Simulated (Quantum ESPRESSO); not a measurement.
Consider MgTi2O4 (I-4m2).

```cif
data_structure
_symmetry_space_group_name_H-M 'P 1'
_symmetry_Int_Tables_number 1
_cell_length_a 5.1360
_cell_length_b 5.1360
_cell_length_c 5.1360
_cell_angle_alpha 132.769
_cell_angle_beta 132.769
_cell_angle_gamma 69.017
_cell_volume 71.66
loop_
_atom_site_label
_atom_site_type_symbol
_atom_site_fract_x
_atom_site_fract_y
_atom_site_fract_z
_atom_site_occupancy
Ti1 Ti 0.75000 0.25000 0.50000 1
Ti2 Ti 0.50000 0.50000 0.00000 1
Mg3 Mg 0.25000 0.75000 0.50000 1
O4 O 0.00040 0.50040 0.50000 1
O5 O 0.25489 0.25489 0.00000 1
O6 O 0.49960 0.99960 0.50000 1
O7 O 0.74511 0.74511 0.00000 1
```

Absorber: atom 1, with 4 O at 2.06 Å and 2 O at 2.12 Å (distorted octahedral, site symmetry -4m2). Method: Quantum ESPRESSO XSpectra, PBEsol, excited-electron core hole (neutral cell), 14-atom cell with 5.1 Å between holes, 5×5×4 k points, dipole transitions, Lorentzian half width 0.47 eV up to 4 eV, rising linearly to 4 eV at 25 eV.

What does the Ti K edge look like?

Main maxima up to 30 eV above the zero (height): 3.3 eV (0.23), 17.4 eV (2.11) and 29.1 eV (1.38). A K edge sees empty p states. The first eV above the zero hold little dipole weight, as the lowest empty bands are of d character; the main edge, of 4p character, rises through 0.6 near 7 eV above the zero. The total-energy difference is 4979.15 eV. One term is added: -22.82 eV, since the hole is spin-paired here and a spin-polarised one costs that much less in the free atom (computed apart). The photon energy is then 4956.33 eV. The tabulated edge of the element is 4966 eV. The functional leaves an error in such absolute values: in the free atom PBEsol prices this hole 6.2 eV below PBE (computed apart), and PBE is itself good to a few eV.

The Ti K spectrum (energy from the energy zero of the input (xe0, at the border of filled and empty states); intensity scaled to a mean of 1 over the first 20 eV; the points at xe0, where the cut of filled states can leave a spike, are interpolated; polarised curves are means over the symmetry-equivalent atoms):

| E (eV) | isotropic | ε ⊥ c | ε ∥ c |
| --- | --- | --- | --- |
| -2.0 | 0.02 | 0.02 | 0.02 |
| -1.5 | 0.03 | 0.03 | 0.03 |
| -1.0 | 0.03 | 0.03 | 0.03 |
| -0.5 | 0.03 | 0.04 | 0.03 |
| 0.0 | 0.04 | 0.05 | 0.04 |
| 0.5 | 0.05 | 0.06 | 0.04 |
| 1.0 | 0.07 | 0.08 | 0.05 |
| 1.5 | 0.09 | 0.11 | 0.07 |
| 2.0 | 0.11 | 0.13 | 0.06 |
| 2.5 | 0.14 | 0.17 | 0.07 |
| 3.0 | 0.21 | 0.28 | 0.08 |
| 3.5 | 0.22 | 0.29 | 0.09 |
| 4.0 | 0.19 | 0.23 | 0.11 |
| 4.5 | 0.19 | 0.20 | 0.16 |
| 5.0 | 0.24 | 0.24 | 0.23 |
| 5.5 | 0.33 | 0.33 | 0.32 |
| 6.0 | 0.45 | 0.46 | 0.44 |
| 6.5 | 0.58 | 0.57 | 0.60 |
| 7.0 | 0.67 | 0.61 | 0.78 |
| 7.5 | 0.74 | 0.63 | 0.95 |
| 8.0 | 0.79 | 0.67 | 1.04 |
| 8.5 | 0.84 | 0.72 | 1.08 |
| 9.0 | 0.89 | 0.80 | 1.08 |
| 9.5 | 0.95 | 0.89 | 1.06 |
| 10.0 | 1.01 | 0.98 | 1.07 |
| 10.5 | 1.06 | 1.04 | 1.10 |
| 11.0 | 1.09 | 1.06 | 1.14 |
| 11.5 | 1.10 | 1.07 | 1.17 |
| 12.0 | 1.12 | 1.08 | 1.20 |
| 12.5 | 1.16 | 1.11 | 1.24 |
| 13.0 | 1.21 | 1.17 | 1.30 |
| 13.5 | 1.30 | 1.25 | 1.38 |
| 14.0 | 1.41 | 1.36 | 1.50 |
| 14.5 | 1.53 | 1.48 | 1.63 |
| 15.0 | 1.68 | 1.62 | 1.79 |
| 15.5 | 1.82 | 1.76 | 1.93 |
| 16.0 | 1.95 | 1.89 | 2.06 |
| 16.5 | 2.04 | 2.00 | 2.14 |
| 17.0 | 2.10 | 2.07 | 2.16 |
| 17.5 | 2.10 | 2.09 | 2.13 |
| 18.0 | 2.07 | 2.07 | 2.06 |
| 18.5 | 2.00 | 2.03 | 1.96 |
| 19.0 | 1.92 | 1.96 | 1.85 |
| 19.5 | 1.83 | 1.88 | 1.74 |
| 20.0 | 1.75 | 1.80 | 1.64 |
| 20.5 | 1.66 | 1.72 | 1.54 |
| 21.0 | 1.59 | 1.65 | 1.47 |
| 21.5 | 1.52 | 1.58 | 1.40 |
| 22.0 | 1.46 | 1.52 | 1.35 |
| 22.5 | 1.42 | 1.48 | 1.30 |
| 23.0 | 1.38 | 1.44 | 1.27 |
| 23.5 | 1.36 | 1.42 | 1.24 |
| 24.0 | 1.34 | 1.40 | 1.23 |
| 24.5 | 1.34 | 1.40 | 1.22 |
| 25.0 | 1.33 | 1.40 | 1.21 |
| 25.5 | 1.34 | 1.40 | 1.21 |
| 26.0 | 1.34 | 1.41 | 1.22 |
| 26.5 | 1.35 | 1.41 | 1.22 |
| 27.0 | 1.36 | 1.42 | 1.24 |
| 27.5 | 1.37 | 1.43 | 1.25 |
| 28.0 | 1.38 | 1.43 | 1.26 |
| 28.5 | 1.38 | 1.43 | 1.28 |
| 29.0 | 1.38 | 1.43 | 1.29 |
| 29.5 | 1.38 | 1.42 | 1.30 |
| 30.0 | 1.38 | 1.41 | 1.31 |
| 30.5 | 1.36 | 1.39 | 1.32 |
| 31.0 | 1.35 | 1.37 | 1.31 |
| 31.5 | 1.33 | 1.34 | 1.31 |
| 32.0 | 1.30 | 1.30 | 1.30 |

The unit cell's mesh shows no gap over 0.35 eV. That is right for a metallic compound; for a small-gap or correlated insulator it would be the fault of the functional or of the assumed magnetic order, and the hole would be screened too well. Quadrupole 1s→3d transitions, which feed the pre-edge, are not in the dipole spectrum. The crystal has 2 inequivalent Ti sites and not all are shown here, while a measurement adds them all. The holes are only 5.1 Å apart, so the shape is probably not converged with cell size; no larger cell was run here. Lifetime broadening is put in by hand, and intensities beyond about 20 eV depend on it and on the partial waves. The structure is a computed Materials Project entry and may be a hypothetical form.

Wall times of the underlying runs (PBEsol, MgTi2O4, cutoff 58 Ry), on shared hosts:

| program | run | atoms | k-mesh | core hole | hardware | wall time |
| --- | --- | --- | --- | --- | --- | --- |
| Quantum ESPRESSO's pw.x | SCF | 7 | 9×9×9 | – | 4 MPI ranks of Intel Xeon Platinum 8488C (Sapphire Rapids) | 87 s |
| Quantum ESPRESSO's pw.x | SCF | 14 | 5×5×5 | XCH | 4 MPI ranks of Intel Xeon Platinum 8488C (Sapphire Rapids) | 2.7 min |
| Quantum ESPRESSO's xspectra.x | a stored spectrum broadened anew | 14 | 5×5×4 | XCH | 1 thread of Intel Xeon Platinum 8488C (Sapphire Rapids) | 5.6 s |

Each time is that of one step. Some steps read the files of earlier runs, which need not all be listed here.

[Banner, clock and machine lines of the logs are left out without a mark of their own.]

[Logs are printed without paths, hosts, clocks, repeated set-up lines and the standing remarks that a program may print on its own settings, such as how far it seeks lower states.]

[Hosts, paths, dates, database ids (printed as entryN), source tags and the programs' standing remarks are cut or masked in the printed files.]

[Lists of maxima count a maximum above −3 eV only where it reaches 4 % of the highest in the window and stands out from its surroundings by 2 % of it (1.5 % where it reaches 55 %); shoulders and weaker maxima are passed over, and of the rest the first, up to two pre-edge ones and the few strongest are named.]

[This study's Quantum ESPRESSO runs used version 7.5.]
